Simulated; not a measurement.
# Angle-resolved view of trilayer T-PtSe2, part 2 of 3

How far below the vacuum do the levels of trilayer T-PtSe2 lie, and where along the normal do they sit?

DFT, PBEsol, plane-wave PAW, default files, scalar-relativistic (the session's first sound run).

So far, work function, upper face (eV): step 3 (relaxation) 4.61.

### 4. Layer-resolved bands, DOS and potential

The main run: bands along the zone's path, each state's share in the top and middle regions, the DOS and the planar potential.

The input, input.yaml:

```yaml
crystal:
  lattice:
    - [3.7240000002, 0.0, 0.0]
    - [-1.8620000001, 3.2250786038, 0.0]
    - [0.0, 0.0, 27.655]
  atoms:
    - { symbol: Se, position: [0.3333333333, 0.6666666667, 0.7159644543] }
    - { symbol: Pt, position: [0.0, 0.0, 0.6691870179] }
    - { symbol: Se, position: [0.6666666667, 0.3333333333, 0.6236413214] }
    - { symbol: Se, position: [0.3333333333, 0.6666666667, 0.5457047857] }
    - { symbol: Pt, position: [0.0, 0.0, 0.5] }
    - { symbol: Se, position: [0.6666666667, 0.3333333333, 0.4542952143] }
    - { symbol: Se, position: [0.3333333333, 0.6666666667, 0.3763586786] }
    - { symbol: Pt, position: [0.0, 0.0, 0.3308129821] }
    - { symbol: Se, position: [0.6666666667, 0.3333333333, 0.2840355457] }
kpoints:
  mp_grid: { grid: [12, 12, 1] }
scf:
  occupations: { method: fermi_dirac, width: 0.02 }
  n_extra_bands: 11
hamiltonian:
  xc: pbesol
  pseudopotentials: { kind: paw }
output:
  forces: true
  write_potential: true
  volumetric_format: []
  efg: { contact_densities: true }
  dos:
    projected: true
    de: 0.05
    e_range: [-30, 12]
    method: { smearing: { sigma: 0.12, scheme: gaussian } }
  eigenstates:
    kpoints:
      - [0.33333333, 0.33333333, 0.0]
      - [0.31666667, 0.31666667, 0.0]
      - [0.3, 0.3, 0.0]
      - [0.28333333, 0.28333333, 0.0]
      - [0.26666667, 0.26666667, 0.0]
      - [0.25, 0.25, 0.0]
      # [... 40 more points ...]
      - [0.36666667, 0.26666667, 0.0]
      - [0.35, 0.3, 0.0]
    e_range: [-8.0, 6.0]
    unfold:
      supercell_matrix: [[1, 0, 0], [0, 1, 0], [0, 0, 1]]
      layers:
        axis: 3
        edges: [0.139396, 0.415326, 0.415426, 0.584573, 0.584673, 0.860603]
```

Launch:

```
dft run input.yaml --threads 4 --pin off --max-ram 12288MiB --backend cpu --events-out ev --progress --plain --runs-dir out
```

Numbers of over 12 decimals in the logs are rounded to 6 here.

Output:

```text
[...]
Crystal: 9 atoms, lattice volume = 332.142 Å³
Basis set: ecut = 420 eV, 6537 PW (Γ), exchange–correlation on 50×50×384 points (8 copies of the dense FFT grid, shifted against one another)
Bands: 86, of which v1, the nominal top of the filled ones, is band 75 counted from 1 (74 counted from 0)
Symmetry: 12 space group operations
[...]
k-points: 19 of 144
[...]
SCF iter   1: F=—  HF=-69700.200134 eV  |F-HF|=—  |Δ(HF+E_count)|=         —  Δρ=3.69e-3  dr2=1.33e-1  ethr=1.77e-3  ⟨swp⟩=8.2  Hψ=6429  notcnv=0  defer=2
[...]
SCF iter   8: F=-69700.181174 eV  HF=-69700.181174 eV  |F-HF|=1.23e-8  |Δ(HF+E_count)|=   1.87e-7  Δρ=1.65e-6  dr2=2.67e-8  ethr=6.67e-11  ⟨swp⟩=17.9  Hψ=12834  notcnv=0
SCF 1 converged in 8 iterations: F = -69700.181174 eV  dr2 = 2.67e-8
[...]
SCF converged after 8 iterations
Free energy (F): -69700.181174 eV
[...]
Internal energy: -69700.176539 eV  (E = F + TS)
E sigma→0 (E₀):  -69700.178856 eV
Entropy (-TS):   -0.004634 eV (-0.515 meV/atom)
Fermi energy:    5.200098 eV
[...]
--- Forces (eV/Å), atoms counted from 1 ---
  atom   1  Se     0.00000000     0.00000000     0.07210004
  atom   2  Pt     0.00000000    -0.00000000     0.11281799
  atom   3  Se     0.00000000    -0.00000000     0.06858401
  atom   4  Se     0.00000000     0.00000000     0.07112613
  atom   5  Pt    -0.00000000     0.00000000     0.00000000
  atom   6  Se    -0.00000000    -0.00000000    -0.07112613
  atom   7  Se     0.00000000     0.00000000    -0.06858401
  atom   8  Pt    -0.00000000     0.00000000    -0.11281799
  atom   9  Se    -0.00000000    -0.00000000    -0.07210004
  max |Σ_I F_I| component: 6.94e-18 eV/Å
[...]
atom   1  Se V_zz =    -9.885750   η = 0.0000   by run symmetry: allowed
            electrostatic potential = -4705.996113 V   contact ρ = 262406.270757 e/Å³
  atom   2  Pt V_zz =    +8.401751   η = 0.0000   by run symmetry: allowed
            electrostatic potential = -16105.543224 V   contact ρ = 12069397.366233 e/Å³
  atom   3  Se V_zz =    -3.736382   η = 0.0000   by run symmetry: allowed
            electrostatic potential = -4705.694790 V   contact ρ = 262410.164373 e/Å³
  atom   4  Se V_zz =    -3.138422   η = 0.0000   by run symmetry: allowed
            electrostatic potential = -4705.670451 V   contact ρ = 262410.736233 e/Å³
  atom   5  Pt V_zz =    +8.900989   η = 0.0000   by run symmetry: allowed
            electrostatic potential = -16105.511344 V   contact ρ = 12069403.220136 e/Å³
  atom   6  Se V_zz =    -3.138422   η = 0.0000   by run symmetry: allowed
            electrostatic potential = -4705.670451 V   contact ρ = 262410.736233 e/Å³
  atom   7  Se V_zz =    -3.736382   η = 0.0000   by run symmetry: allowed
            electrostatic potential = -4705.694790 V   contact ρ = 262410.164373 e/Å³
  atom   8  Pt V_zz =    +8.401751   η = 0.0000   by run symmetry: allowed
            electrostatic potential = -16105.543224 V   contact ρ = 12069397.366233 e/Å³
  atom   9  Se V_zz =    -9.885750   η = 0.0000   by run symmetry: allowed
            electrostatic potential = -4705.996113 V   contact ρ = 262406.270757 e/Å³
--- Band table (eV; the first three rows and the last of 19) ---
  k-point 0: bands = [... 71 lower, 4.0352, 4.0352, 4.1626, 5.3361, 6.3627, 6.3627, 6.9707, 6.9707, ... 7 higher]
  k-point 1: bands = [... 71 lower, 3.9093, 4.0533, 4.7260, 5.2053, 6.2146, 6.2165, 6.4892, 6.8734, ... 7 higher]
  k-point 2: bands = [... 71 lower, 3.7970, 4.0232, 4.3021, 4.9525, 5.9262, 5.9665, 5.9828, 6.6231, ... 7 higher]
  k-point 18: bands = [... 71 lower, 2.8999, 2.8999, 3.2707, 3.2707, 5.2551, 5.2551, 6.1616, 6.1616, ... 7 higher]
```

Wall time 24 s (4 threads of Arm Neoverse V2, shared host); peak memory 1.5 GiB.

This step gave:

```
free energy                                    : -69700.1812 eV
energy at zero smearing                        : -69700.1789 eV
smearing term TS                               : 0.004634 eV
Fermi energy                                   : 5.200 eV
share of occupied states in no projected shell : 0.0097 of the occupied states in the window
DOS at the Fermi level                         : 3.339 states/eV/cell
work function, upper face                      : 4.639 eV
work function, lower face                      : 4.639 eV
```

A(k,E), total over k along the path and E. Zero: Fermi level.

Values in eV⁻¹, 12 rows by 16 columns, each cell a mean:
```
0.9 1.0 0.5 0.1 0.7 3.0 3.0 3.3 2.4 1.5 2.1 2.6 2.7 1.7 1.0 1.0
0.1 0.1 0.1 0.1 0.1 0.2 1.1 0.6 0.1 0.1 0.1 0.1 0.2 0.1 0.1 0.1
2.0 1.8 1.9 1.8 1.9 2.5 3.8 3.1 2.0 2.2 2.1 2.8 2.4 2.0 1.8 1.9
1.9 2.3 2.7 2.9 3.0 3.4 2.2 2.8 3.6 3.1 2.7 2.5 3.0 3.2 2.5 1.9
2.0 1.5 1.4 1.3 1.6 1.9 1.1 1.4 1.3 1.2 1.0 0.5 0.2 0.4 1.3 2.0
0.3 1.0 1.7 3.0 4.4 3.9 5.1 4.3 4.2 3.6 1.6 1.1 0.9 0.3 0.4 0.2
5.1 3.6 3.9 4.7 3.5 3.3 3.8 3.6 3.2 4.7 5.1 2.4 1.3 3.1 3.6 4.9
3.3 5.9 5.1 3.3 2.8 2.7 1.8 2.4 3.0 2.7 3.5 6.9 8.9 7.0 4.9 3.3
5.9 2.5 1.8 2.3 4.0 5.4 5.4 5.7 4.9 3.5 4.7 5.4 5.2 5.1 4.7 6.1
3.4 5.3 5.6 5.0 3.3 1.2 1.1 1.1 2.2 3.6 2.8 2.9 2.4 3.4 4.8 3.2
5.1 4.2 4.8 5.6 5.3 5.5 6.0 5.7 5.7 5.9 5.2 4.2 4.4 4.2 4.0 4.9
3.8 3.5 2.9 2.0 2.0 2.1 2.0 2.0 2.0 2.0 2.4 2.4 1.9 2.2 3.3 3.9
```
Columns: k along the path (Å⁻¹) from 0 to 2.66; rows upwards: E (eV) from -7.7 to 4.47.

A(k,E), top over k along the path and E. Zero: Fermi level.

Ten even steps from '0' (0.0 eV⁻¹) to '9' (4.5 eV⁻¹), each cell a mean:
```
000100000232223321122222221100
000000000012221000000111100000
000000000000000000000000000000
000000000000000000000000000000
111111100023431111111110111111
000110013433223322222333321100
222232222211112322222211123222
111122211000000001001100001221
110000000110001110100000000001
000001111001110111110000000000
001111246566665564310110000000
322213442212121124442100112223
543333210113332101244321232345
012321001221112320013566322210
555433332000000013333479986545
110000001467676532233432331111
765544556200000243222211123567
001343221100000112212333333210
123344422100110122443333322321
543224466778888766542211222345
333342111111111111122100000133
000000000000000000001222233200
```
Columns: k along the path (Å⁻¹) from 0 to 2.66; rows upwards: E (eV) from -7.7 to 4.47.

A(k,E), middle over k along the path and E. Zero: Fermi level.

Ten even steps from '_' (0.0 eV⁻¹) to '@' (4.7 eV⁻¹), each cell a mean:
```
........__________....______..::..........::::..............
____________________....__....______________________________
______________________......________________________________
____________________________________________________________
----::::..::::..____::::::::........::............::....::--
______........::====..........::::......................____
..__________........::--::--------::::::....::::::....______
....::::::--..________......______........::..__....::::::..
..________________::::______::....__..____________________..
__________....::::____......__..........____________________
____..______..::......::::::....::::::____......____________
::..__....------============----++++::::..______..::::....::
++==------::::::..................::====--::......____::==++
..::::------..____::----::----::______..--++--::::------::..
..::++======------..__________..----------==##@@@@##++==....
----______________::==##**##++--........--==++====--::::==--
##++------::----**==::______::==++========--......::::--++##
__..----==--::::......______..........__....______..::--::__
____::::::--==--....__......__..::--::::....::::--====--____
----::::::::----------::::::------==++==--==----==::..::----
====--==++++--------====++++====--::::::::..________::::==++
::::::..__________......::......__....::::::........--==::::
```
Columns: k along the path (Å⁻¹) from 0 to 2.66; rows upwards: E (eV) from -7.7 to 4.47.

Peaks of A(k,E) at the labelled points: for each region the eleven nearest the zero at most, each over 6 % of that point's highest, and the highest may be left out; weight and spread sum the levels within three half widths or 0.3 eV, so near peaks share levels. Peaks of the spectral function, the first 40 of 99 rows:

```tsv
point	weight on	E (eV)	A (1/eV)	weight near the peak	rms spread of levels (eV)
K	total	-4.48	9.529	5	0.069
K	total	-3.98	7.316	3	0.102
K	total	-3.78	12.91	3	0.102
K	total	-3.4	6.764	1	0
K	total	-2.64	16.38	3	0.025
K	total	-2.3	13.42	2	0
K	total	-1.92	12.66	2	0
K	total	0.06	12.69	2	0
K	total	0.96	12.81	2	0
K	total	1.98	12.53	2	0
K	total	4.12	6.352	1	0
K	top	-4.48	2.773	1.806	0.065
K	top	-3.98	1.022	1.075	0.06
K	top	-3.76	6.176	1.075	0.06
K	top	-3.4	2.677	0.398	0
K	top	-2.64	3.777	0.7	0.026
K	top	-2.3	5.714	0.867	0
K	top	-1.92	4.522	0.713	0
K	top	0.06	4.148	0.653	0
K	top	0.96	5.361	0.838	0
K	top	1.98	3.285	0.524	0
K	top	4.12	1.718	0.27	0
K	middle	-4.6	5.933	2.446	0.131
K	middle	-4.48	3.98	1.386	0.069
K	middle	-3.98	5.272	0.851	0.04
K	middle	-3.4	1.409	0.205	0
K	middle	-2.64	8.824	1.599	0.024
K	middle	-2.3	1.989	0.266	0
K	middle	-1.92	3.618	0.573	0
K	middle	0.06	4.387	0.693	0
K	middle	0.96	2.088	0.323	0
K	middle	1.98	5.952	0.953	0
K	middle	4.12	2.912	0.46	0
Γ	total	-2.88	7.081	2	0.074
Γ	total	-2.72	7.176	2	0.074
Γ	total	-2.26	11.33	2	0.02
Γ	total	-1.84	13	2	0
Γ	total	-1.4	13.35	4	0.121
Γ	total	-1.16	14.17	5	0.147
Γ	total	-1.04	8.465	3	0.06
```

The DOS has structure finer than the step of the table below, so its rows give means over 1 eV, whole bins alone (the curve runs from -17.9 to 4.22 eV). Peaks (eV: height): total -13.6: 12.2, -6.2: 12.9, -4.7: 13.8, -3.5: 17.2; Se 4p -6.2: 5.32, -1.6: 5.23, 0.7: 5.67, 1.7: 4.98; Pt 5d -6.2: 6.99, -4.6: 8.15, -3.5: 12.9, 0.7: 2.68; Se 4s -13.9: 7.80, -13.6: 10.8; Pt 6s -15.2: 0.473, -7.2: 0.689, -3.5: 0.795.

* holds the states left over by the projection beside any projected weight of its own. Table of DOS by E, zero at the Fermi level; means over each step; values in states/eV/cell:

```tsv
E (eV)	total	Se 4p	Pt 5d	Se 4s	Pt 6s	Pt 6p*
-17	0	0	0	0	0	0
-16	0.561	0.0185	0.00314	0.386	0.152	5.0e-4
-15	2.48	0.136	0.0657	1.88	0.388	0.00480
-14	7.14	0.225	0.542	6.11	0.234	0.0148
-13	1.82	0.0339	0.144	1.63	0.00788	0.00313
-12	0	0	0	0	0	0
-11	0	0	0	0	0	0
-10	0	0	0	0	0	0
-9	0	0	0	0	0	0
-8	0.907	0.547	0.199	0.0195	0.136	0.00575
-7	6.64	3.79	2.21	0.135	0.449	0.0487
-6	9.85	4.24	4.96	0.281	0.276	0.0852
-5	8.68	3.21	4.83	0.322	0.215	0.0989
-4	8.17	1.87	5.91	0.132	0.182	0.0843
-3	8.51	3.44	4.48	0.203	0.250	0.131
-2	7.61	4.99	2.28	0.126	0.0487	0.170
-1	3.21	2.53	0.519	0.0475	0.0177	0.0933
0	2.46	1.45	0.791	0.138	0.0137	0.0697
1	6.03	3.87	1.70	0.165	0.0657	0.231
2	3.94	2.76	0.957	0.0490	0.0287	0.141
3	0.0201	0.00184	6.1e-4	1.4e-4	2.5e-4	0.0172
```

Sums over each group's atoms; a table of it gives point samples, which can step over narrow peaks. DOS of the group against E, zero at the Fermi level; 7 of 14 lines; values in states/eV:

```tsv
E (eV)	other layers: Se 4p	middle: Se 4p	middle: Pt 5d	layer 2: Pt 5d	other layers: Pt 5d	layer 1: Se 4p	layer 3: Se 4p
-17	0	0	0	0	0	0	0
-16	0.00360	0.00483	0.00134	4.3e-4	4.3e-4	0.00157	0.00202
-15	0.0389	0.0602	0.0220	0.0118	0.0118	0.0132	0.0257
-14	0.0952	0.0809	0.239	0.139	0.139	0.0258	0.0694
-13	0.00679	0.00381	0.0216	0.0145	0.0145	0.00163	0.00516
-12	0	0	0	0	0	0	0
-11	0	0	0	0	0	0	0
-10	0	0	0	0	0	0	0
-9	0	0	0	0	0	0	0
-8	0.0432	0.200	0.0741	0.0148	0.0148	0.0119	0.0312
-7	1.25	1.85	1.07	0.625	0.625	0.270	0.983
-6	1.65	1.41	1.60	2.15	2.15	0.897	0.751
-5	1.01	0.879	1.28	1.42	1.42	0.688	0.321
-4	0.351	0.380	0.709	0.789	0.789	0.158	0.193
-3	0.920	1.11	0.959	0.770	0.770	0.482	0.438
-2	1.66	1.82	0.943	0.775	0.775	0.890	0.772
-1	0.588	0.638	0.131	0.125	0.125	0.369	0.219
0	0.507	0.668	0.415	0.301	0.301	0.360	0.147
1	1.54	0.621	0.232	0.702	0.702	0.781	0.762
2	0.909	1.69	0.572	0.299	0.299	0.333	0.576
3	1.4e-5	1.4e-5	0	4.9e-6	4.9e-6	0	1.4e-5
4	0.141	0.0918	0.00757	0.0106	0.0106	0.0767	0.0647
```

Simulated valence spectra by photon energy, shown to 13 eV, since a deeper line would dwarf them at some energies; the 100 % can be that line's tail at the edge; this run's widths, added to any smearing of the DOS itself: Gaussian 0.2 eV, Lorentzian 0.05 eV. The intensity by binding energy, zero at the Fermi level; values in % of the maximum within 13 eV:

```tsv
binding energy (eV)	21.2 eV	150 eV	1486.7 eV	5414.7 eV
-1.0	0.209	0.176	0.133	0.122
-0.5	0.351	0.288	0.214	0.193
0.0	6.12	5.12	3.71	3.37
0.5	9.26	6.62	4.23	3.43
1.0	21.1	15.3	9.60	7.72
1.5	56.5	42.5	26.4	21.4
2.0	61.0	46.7	35.2	30.9
2.5	60.9	49.6	38.2	34.3
3.0	46.3	39.4	33.2	31.1
3.5	97.9	97.5	97.5	97.4
4.0	31.4	28.9	28.2	27.5
4.5	79.3	73.3	71.4	70.0
5.0	57.8	54.3	45.9	44.2
5.5	43.2	40.8	32.2	31.0
6.0	80.4	71.9	61.3	58.1
6.5	68.7	59.0	51.0	47.9
7.0	47.8	36.2	31.2	28.7
7.5	24.3	18.6	14.8	13.8
8.0	3.91	2.77	2.52	2.38
8.5	0.446	0.405	0.328	0.316
9.0	0.264	0.271	0.208	0.206
9.5	0.185	0.219	0.158	0.161
10.0	0.139	0.199	0.132	0.140
10.5	0.110	0.202	0.121	0.135
11.0	0.0895	0.228	0.122	0.144
11.5	-	0.293	0.139	0.175
12.0	-	0.448	0.190	0.253
12.5	-	0.974	0.379	0.531
```

Maxima picked by a test of local sharpness, so broad peaks and shoulders can be missing; peaks within 0.45 eV of a curve's cut are left out. Valence peaks, by row:

```tsv
photon energy (eV)	binding energy (eV)	height (% of the maximum within 13 eV)	main shell	its share (%)
21.2	7.1	50.92	Se 4p	69.38
21.2	6.15	90.06	Pt 5d	50.3
21.2	4.65	88.67	Pt 5d	58.26
21.2	3.5	100	Pt 5d	75.95
21.2	2.15	63.15	Se 4p	70.22
21.2	1.6	57.73	Se 4p	80.62
21.2	0.1	7.519	Se 4p	74.37
150	13.55	162.4	Se 4s	95.28
150	7.1	38.69	Se 4p	51.35
150	6.15	80.31	Pt 5d	59.85
150	4.7	83.46	Pt 5d	62.32
150	3.5	100	Pt 5d	79.73
150	2.5	49.9	Se 4p	52.25
150	2.2	49.45	Se 4p	56.17
150	1.6	43.79	Se 4p	70.26
150	0.05	6.243	Se 4p	55.81
1487	13.6	50.51	Se 4s	85.31
1487	7.1	32.92	Pt 5d	57.78
1487	6.15	68.96	Pt 5d	77.13
1487	4.65	76.7	Pt 5d	81.05
1487	3.5	100	Pt 5d	89.92
1487	2.55	38.61	Pt 5d	65.32
1487	2.2	37.68	Pt 5d	59.96
1487	0.05	4.501	Pt 5d	54.69
5415	13.85	58.67	Se 4s	88.69
5415	13.6	71.39	Se 4s	89.66
5415	7.1	30.29	Pt 5d	64.2
5415	6.15	65.18	Pt 5d	82.35
5415	4.65	74.97	Pt 5d	84.27
5415	3.5	100	Pt 5d	90.96
5415	2.55	34.87	Pt 5d	73.24
5415	0.05	4.073	Pt 5d	61.49
```

From the Fermi level. Planar mean, electrostatic potential against z:

```tsv
z (Å)	planar mean, electrostatic potential (eV)
0	4.64
1	4.64
2	4.64
3	4.64
4	4.64
5	4.63
6	4.45
7	0.903
8	-4.55
9	-13.2
10	-6.85
11	-2.19
12	-2.39
13	-7.15
14	-13.4
15	-4.67
16	0.344
17	-3.65
18	-11.0
19	-10.7
20	-3.49
21	3.36
22	4.57
23	4.63
24	4.64
25	4.64
26	4.64
27	4.64
```

Shapes are the site's partial DOS without matrix elements, which overweights lines from ligand s bands. Table of intensity by emission energy less the core level's binding energy, zero at the Fermi level; read off at these points; values in % of the unpolarised maximum:

```tsv
emission energy less the core level's binding energy (eV)	Se K-beta valence	Se K-beta valence, E along x	Se K-beta valence, E along y	Se K-beta valence, E along z	Se L3-N1	Pt L-beta5
-17.0	2.88	2.74	2.74	3.17	5.88	7.17
-16.0	4.08	3.76	3.76	4.71	17.7	8.87
-15.0	5.89	5.27	5.27	7.13	48.9	11.0
-14.0	7.07	6.20	6.20	8.82	96.6	13.2
-13.0	6.92	6.35	6.35	8.03	47.7	15.2
-12.0	7.47	7.37	7.37	7.66	11.5	17.7
-11.0	9.67	9.88	9.88	9.25	4.89	21.6
-10.0	14.3	14.8	14.8	13.1	2.84	28.1
-9.0	24.3	25.6	25.6	21.8	2.09	38.3
-8.0	47.5	50.4	50.4	41.7	2.37	53.0
-7.0	80.8	86.5	86.5	69.4	4.09	71.0
-6.0	95.0	102	102	81.6	6.12	87.6
-5.0	92.0	93.8	93.8	88.3	6.82	98.0
-4.0	88.3	88.3	88.3	88.3	4.80	99.1
-3.0	95.7	91.1	91.1	105	4.51	89.5
-2.4	99.9	92.0	92.0	116	3.64	79.8
-2.2	99.7	91.2	91.2	116	3.44	76.2
-2.0	98.3	89.5	89.5	116	3.22	72.5
-1.0	72.2	65.0	65.0	86.2	1.81	54.3
0.0	39.4	35.1	35.1	47.1	1.05	39.2
1.0	20.9	18.9	18.9	24.4	0.491	28.3
```

Shapes are the site's partial DOS without matrix elements, which overweights lines from ligand s bands. Emission peaks, by row:

```tsv
line	energy (eV)	height (%)
Se K-beta valence	-5.9	95.12
Se K-beta valence	-2.35	100
Se K-beta valence, E along x	-6.05	101.9
Se K-beta valence, E along x	-2.55	92.16
Se K-beta valence, E along y	-6.05	101.9
Se K-beta valence, E along y	-2.55	92.16
Se K-beta valence, E along z	-4.8	88.6
Se K-beta valence, E along z	-2.2	116.6
Se L3-N1	-13.8	100
Pt L-beta5	-4.4	100
```

The spectra weight each projected shell by its atomic cross section (Dirac–Hartree–Slater) and angular factor, for linear light with the analyser at 30° from the polarisation. Broadening, on top of any smearing of the DOS itself: a Gaussian of 0.2 eV and a Lorentzian of 0.05 eV plus 0 times the binding energy (full widths), Fermi edge at 77 K. Each atom is damped by exp[−depth/(λ cos θ)], θ = 60° from the normal, λ from the universal curve. Curves are cut 10 eV under the photon energy, above any shell that the free atom's threshold puts out of reach, or at the lower edge of the window: 11.2 eV at 21.2 eV, 17.9 eV at 150 eV, 17.9 eV at 1486.7 eV and 17.9 eV at 5414.7 eV. A star in tables and legends marks shells that hold the states left over by the projection (1.0 % of the filled ones), a stand-in for orbitals that the files don't project on. Dipole terms alone, which is rough above 3 keV; no background, satellites or final-state effects.

How the area divides among the shells (%):

```tsv
shell	21.2 eV	150 eV	1486.7 eV	5414.7 eV
Se 4s	0.0	32.7	16.2	24.1
Se 4p	55.2	28.2	20.8	12.9
Pt 6s	0.1	0.8	0.8	1.8
Pt 5d	44.6	38.2	62.1	61.1
```

Cross sections used, in Mb an electron:

```tsv
shell	21.2 eV	150 eV	1486.7 eV	5414.7 eV
Se 4s	-	0.040	0.0011	8.1e-5
Se 4p	2.0	0.021	6.9e-4	2.4e-5
Pt 6s	0.067	0.0059	2.6e-4	2.9e-5
Pt 5d	3.6	0.023	0.0022	1.1e-4
```

[end of part 2 of 3]

[Logs are printed without paths, hosts, clocks, repeated set-up lines and the standing remarks that a program may print on its own settings, such as how far it seeks lower states.]

[Hosts, paths, dates, database ids (printed as entryN), source tags and the programs' standing remarks are cut or masked in the printed files.]

[Maps of the electrostatic potential energy from the program leave out the sawtooth potential of an applied field or a dipole correction, so their vacuum need not be flat; work functions include it.]
